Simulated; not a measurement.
# The AlP/GaP superlattice along [001]: levels across the interface, part 2 of 2

Wanted: how the levels line up in the AlP/GaP superlattice along [001].

DFT, LDA, plane-wave PAW, default files, scalar-relativistic.

So far, gap on the k-mesh (eV): step 2 (bands by layer) 1.20.

## (3) An end member: AlP

System of this step: AlP. The structure is cubic, space group F-43m (No. 216). The conventional cell has a = 5.451 Å, b = 5.451 Å, c = 5.451 Å, α = 90.00°, β = 90.00°, γ = 90.00°. Nearest to Al lie 4 P at 2.36 Å. P has 4 Al at 2.36 Å nearest. Farther neighbours are not listed.

The pure end member fixes one end of the scale.

input.yaml reads:

```yaml
crystal:
  lattice:
    - [3.8540855109, 0.0, 0.0]
    - [0.0, 3.8540855109, 0.0]
    - [0.0, 0.0, 5.45155]
  atoms:
    - { symbol: Al, position: [0.0, 0.0, 0.0] }
    - { symbol: P, position: [0.5, 0.0, 0.25] }
    - { symbol: Al, position: [0.5, 0.5, 0.5] }
    - { symbol: P, position: [0.0, 0.5, 0.75] }
kpoints:
  mp_grid: { grid: [8, 8, 6] }
scf:
  occupations: { method: fermi_dirac, width: 0.02 }
  n_extra_bands: 8
hamiltonian:
  xc: lda
  pseudopotentials: { kind: paw }
output:
  forces: true
  stress: true
  write_potential: true
  volumetric_format: []
  dos:
    projected: true
    de: 0.05
    e_range: [-30, 12]
    nscf_kmesh: { grid: [12, 12, 8] }
```

Run with:

```console
> dft run input.yaml --threads 4 --pin off --max-ram 10240MiB --backend cpu --events-out ev --progress --plain --runs-dir out
```

The job ended after 5.6 s (4 threads of Arm Neoverse V1, shared host; peak memory 0.41 GiB).

Numbers from this step:

| Quantity | Value |
| --- | --- |
| free energy | -2480.0823 eV |
| Fermi energy | 5.636 eV |
| symmetry operations | 16 |
| pressure | -0.8268 GPa |
| gap on the k-mesh | 1.437 eV |
| share of occupied states in no projected shell | 0.0073 of the occupied states in the window |

This run's widths, added to any smearing of the DOS itself: Gaussian 0.3 eV, Lorentzian 0.2 eV plus 0.05 an eV of depth. Intensity against binding energy, zero at the valence-band maximum; values in % of the maximum within 13 eV:

```tsv
binding energy (eV)	21.2 eV	100 eV	600 eV	1486.7 eV	5950 eV
-1.0	2.38	2.44	1.91	1.03	0.527
-0.5	4.24	4.23	3.21	1.62	0.725
0.0	16.8	15.9	11.5	5.22	1.65
0.5	59.2	56.2	40.1	17.6	5.00
1.0	98.3	95.3	67.9	30.2	8.99
1.5	99.7	99.3	71.6	33.1	11.4
2.0	92.9	94.7	69.2	33.2	12.9
2.5	73.7	76.7	58.2	30.0	14.0
3.0	61.0	64.3	50.1	26.9	13.8
3.5	40.0	42.9	35.7	21.2	12.8
4.0	31.8	34.6	32.3	21.9	15.5
4.5	47.0	50.2	48.0	33.0	23.7
5.0	76.9	79.3	75.3	51.1	35.7
5.5	29.5	30.8	28.9	19.5	13.5
6.0	8.11	9.10	8.95	6.40	4.80
6.5	4.02	5.16	5.53	4.32	3.58
7.0	2.73	4.25	5.03	4.30	3.85
7.5	2.30	4.56	5.94	5.44	5.13
8.0	2.44	6.32	8.86	8.50	8.29
8.5	3.67	12.1	17.8	17.6	17.5
9.0	9.18	35.6	53.6	53.6	53.7
9.5	17.3	65.6	99.1	99.2	99.2
10.0	16.0	55.2	83.1	82.8	82.4
10.5	11.2	36.1	54.1	53.6	53.1
11.0	6.90	22.3	33.6	33.3	32.9
11.5	-	11.2	16.9	16.7	16.5
12.0	-	5.11	7.61	7.50	7.39
12.5	-	2.97	4.34	4.25	4.17
13.0	-	-	-	-	-
```

From the valence-band maximum. Table of planar mean, electrostatic potential by z:

```tsv
z (Å)	planar mean, electrostatic potential (eV)
0.00	-1.10
0.27	-1.30
0.55	-1.74
0.82	-2.91
0.95	-3.86
1.23	-5.39
1.50	-5.39
1.77	-3.86
2.04	-2.18
2.32	-1.50
2.59	-1.15
2.73	-1.10
3.00	-1.30
3.27	-1.74
3.54	-2.91
3.82	-4.77
4.09	-5.60
4.36	-4.77
4.50	-3.86
4.77	-2.18
5.04	-1.50
5.32	-1.15
```

Recipe: projected DOS times atomic cross section and asymmetry factor (linear light, 0° from the polarisation), occupied states only, Fermi edge at 77 K, a Lorentzian width of 0.2 eV growing by 0.05 eV per eV of binding energy, and a resolution of 0.3 eV. Curves are cut 10 eV under the photon energy, above any shell that the free atom's threshold puts out of reach, or at the lower edge of the window: 11.2 eV at 21.2 eV, 13 eV at 100 eV, 13 eV at 600 eV, 13 eV at 1486.7 eV and 13 eV at 5950 eV. Matrix elements of the solid and inelastic losses aren't modelled, nor non-dipole terms, which matter above 3 keV.

Share of each shell in the spectrum's area (%), by photon energy:

```tsv
shell	21.2 eV	100 eV	600 eV	1486.7 eV	5950 eV
Al 3s	7.8	7.9	12.7	16.8	19.4
Al 3p	1.9	10.5	5.2	2.6	0.6
P 3s	5.9	22.6	39.2	56.1	73.6
P 3p	84.4	59.0	43.0	24.6	6.4
```

Cross sections used, in Mb an electron:

```tsv
shell	21.2 eV	100 eV	600 eV	1486.7 eV	5950 eV
Al 3s	0.15	0.053	0.0025	3.5e-4	1.0e-5
Al 3p	0.070	0.040	6.3e-4	4.0e-5	3.1e-7
P 3s	0.075	0.097	0.0049	7.5e-4	2.4e-5
P 3p	0.40	0.10	0.0022	1.6e-4	1.5e-6
```

## (4) An end member: GaP

System of this step: GaP. The structure is cubic, space group F-43m (No. 216). The conventional cell has a = 5.451 Å, b = 5.451 Å, c = 5.451 Å, α = 90.00°, β = 90.00°, γ = 90.00°. Ga has 4 P at 2.36 Å nearest. Nearest to P lie 4 Ga at 2.36 Å. Farther neighbours are not listed.

input.yaml, the sections that differ from step 3:

```yaml
crystal:
  lattice:
    - [3.8540855109, 0.0, 0.0]
    - [0.0, 3.8540855109, 0.0]
    - [0.0, 0.0, 5.4505]
  atoms:
    - { symbol: Ga, position: [0.0, 0.0, 0.0] }
    - { symbol: P, position: [0.5, 0.0, 0.25] }
    - { symbol: Ga, position: [0.5, 0.5, 0.5] }
    - { symbol: P, position: [0.0, 0.5, 0.75] }
# kpoints, scf, hamiltonian, output: as in step 3
```

Elapsed: 9.1 s, on 4 threads; peak memory 0.43 GiB; 35 s of CPU time.

Numbers from this step:

```yaml
free_energy: -8867.5119 eV
fermi_energy: 7.562 eV
pressure: -2.744 GPa
gap_on_the_k_mesh: 1.441 eV
share_of_occupied_states_in_no_projected_shell: 0.0026 of the occupied states in the window
```

From the valence-band maximum. Table of planar mean, electrostatic potential by z:

```tsv
z (Å)	planar mean, electrostatic potential (eV)
0.00	-2.52
0.14	-2.50
0.41	-2.39
0.55	-2.40
0.68	-2.69
0.95	-4.20
1.09	-5.11
1.23	-5.76
1.50	-5.76
1.64	-5.11
1.77	-4.20
2.04	-2.69
2.18	-2.40
2.32	-2.39
2.59	-2.50
2.73	-2.52
3.00	-2.46
3.13	-2.39
3.27	-2.40
3.54	-3.32
3.68	-4.20
3.82	-5.11
4.09	-5.98
4.22	-5.76
4.36	-5.11
4.63	-3.32
4.77	-2.69
4.91	-2.40
5.18	-2.46
5.31	-2.50
```

Recipe: projected DOS times atomic cross section and asymmetry factor (unpolarised light, 90° from the beam), occupied states only, Fermi edge at 300 K, a Lorentzian width of 0.1 eV growing by 0.05 eV per eV of binding energy, and a resolution of 0.3 eV. Curves are cut 10 eV under the photon energy, above any shell that the free atom's threshold puts out of reach, or at the lower edge of the window: 11.2 eV at 21.2 eV, 16.3 eV at 100 eV, 16.3 eV at 150 eV, 16.3 eV at 1486.7 eV and 16.3 eV at 8047.8 eV. Matrix elements of the solid and inelastic losses aren't modelled, nor non-dipole terms, which matter above 3 keV.

How the area divides among the shells (%):

```tsv
shell	21.2 eV	100 eV	150 eV	1486.7 eV	8047.8 eV
Ga 4s	0.4	0.6	0.5	4.3	34.5
Ga 4p	30.7	0.2	0.3	2.6	5.9
Ga 3d	0.0	91.9	94.1	83.1	30.3
P 3s	4.0	2.0	1.5	6.7	26.8
P 3p	64.9	5.2	3.7	3.3	2.4
```

Cross sections used, in Mb an electron:

```tsv
shell	21.2 eV	100 eV	150 eV	1486.7 eV	8047.8 eV
Ga 4s	0.0091	0.038	0.022	5.8e-4	1.6e-5
Ga 4p	0.35	0.0097	0.0076	2.1e-4	1.9e-6
Ga 3d	-	0.81	0.57	0.0015	2.2e-6
P 3s	0.075	0.097	0.054	7.5e-4	1.1e-5
P 3p	0.40	0.10	0.052	1.6e-4	4.8e-7
```

## (5) Outcome

In words: No offset is given: the bulk runs kept a spacing along [001] that differs by 2.2 % from that of the relaxed layers, so they aren't the layers' strain state. A full set of core levels wasn't obtained in this session. At 21.2 eV the valence spectrum has its highest listed peaks within 10.8 eV at 1.7 eV (P 3p), 2.2 eV (P 3p) and 5.4 eV (P 3p). At 1486.7 eV the valence spectrum has its highest listed peaks within 13 eV at 2.3 eV (P 3p), 5.4 eV (mixed, Al 3s leading), 6.2 eV (Ga 4s) and 10.0 eV (P 3s), and the deeper Ga 3d line at 14.5 eV is higher still (without the spin–orbit splitting that a measurement shows). The shell named is the one with most of the intensity, cross sections included, not always the one with most states there. In the main run, from 1486.7 eV towards hard X-rays the P 3s share grows by 25 points, as its cross section falls more slowly with photon energy than those of the shells it gains on. Semilocal functionals put filled localised shells such as Ga 3d too near the top of the filled states.

[Logs are printed without paths, hosts, clocks, repeated set-up lines and the standing remarks that a program may print on its own settings, such as how far it seeks lower states.]

[Hosts, paths, dates, database ids (printed as entryN), source tags and the programs' standing remarks are cut or masked in the printed files.]

[Maps of the electrostatic potential energy from the program leave out the sawtooth potential of an applied field or a dipole correction, so their vacuum need not be flat; work functions include it.]
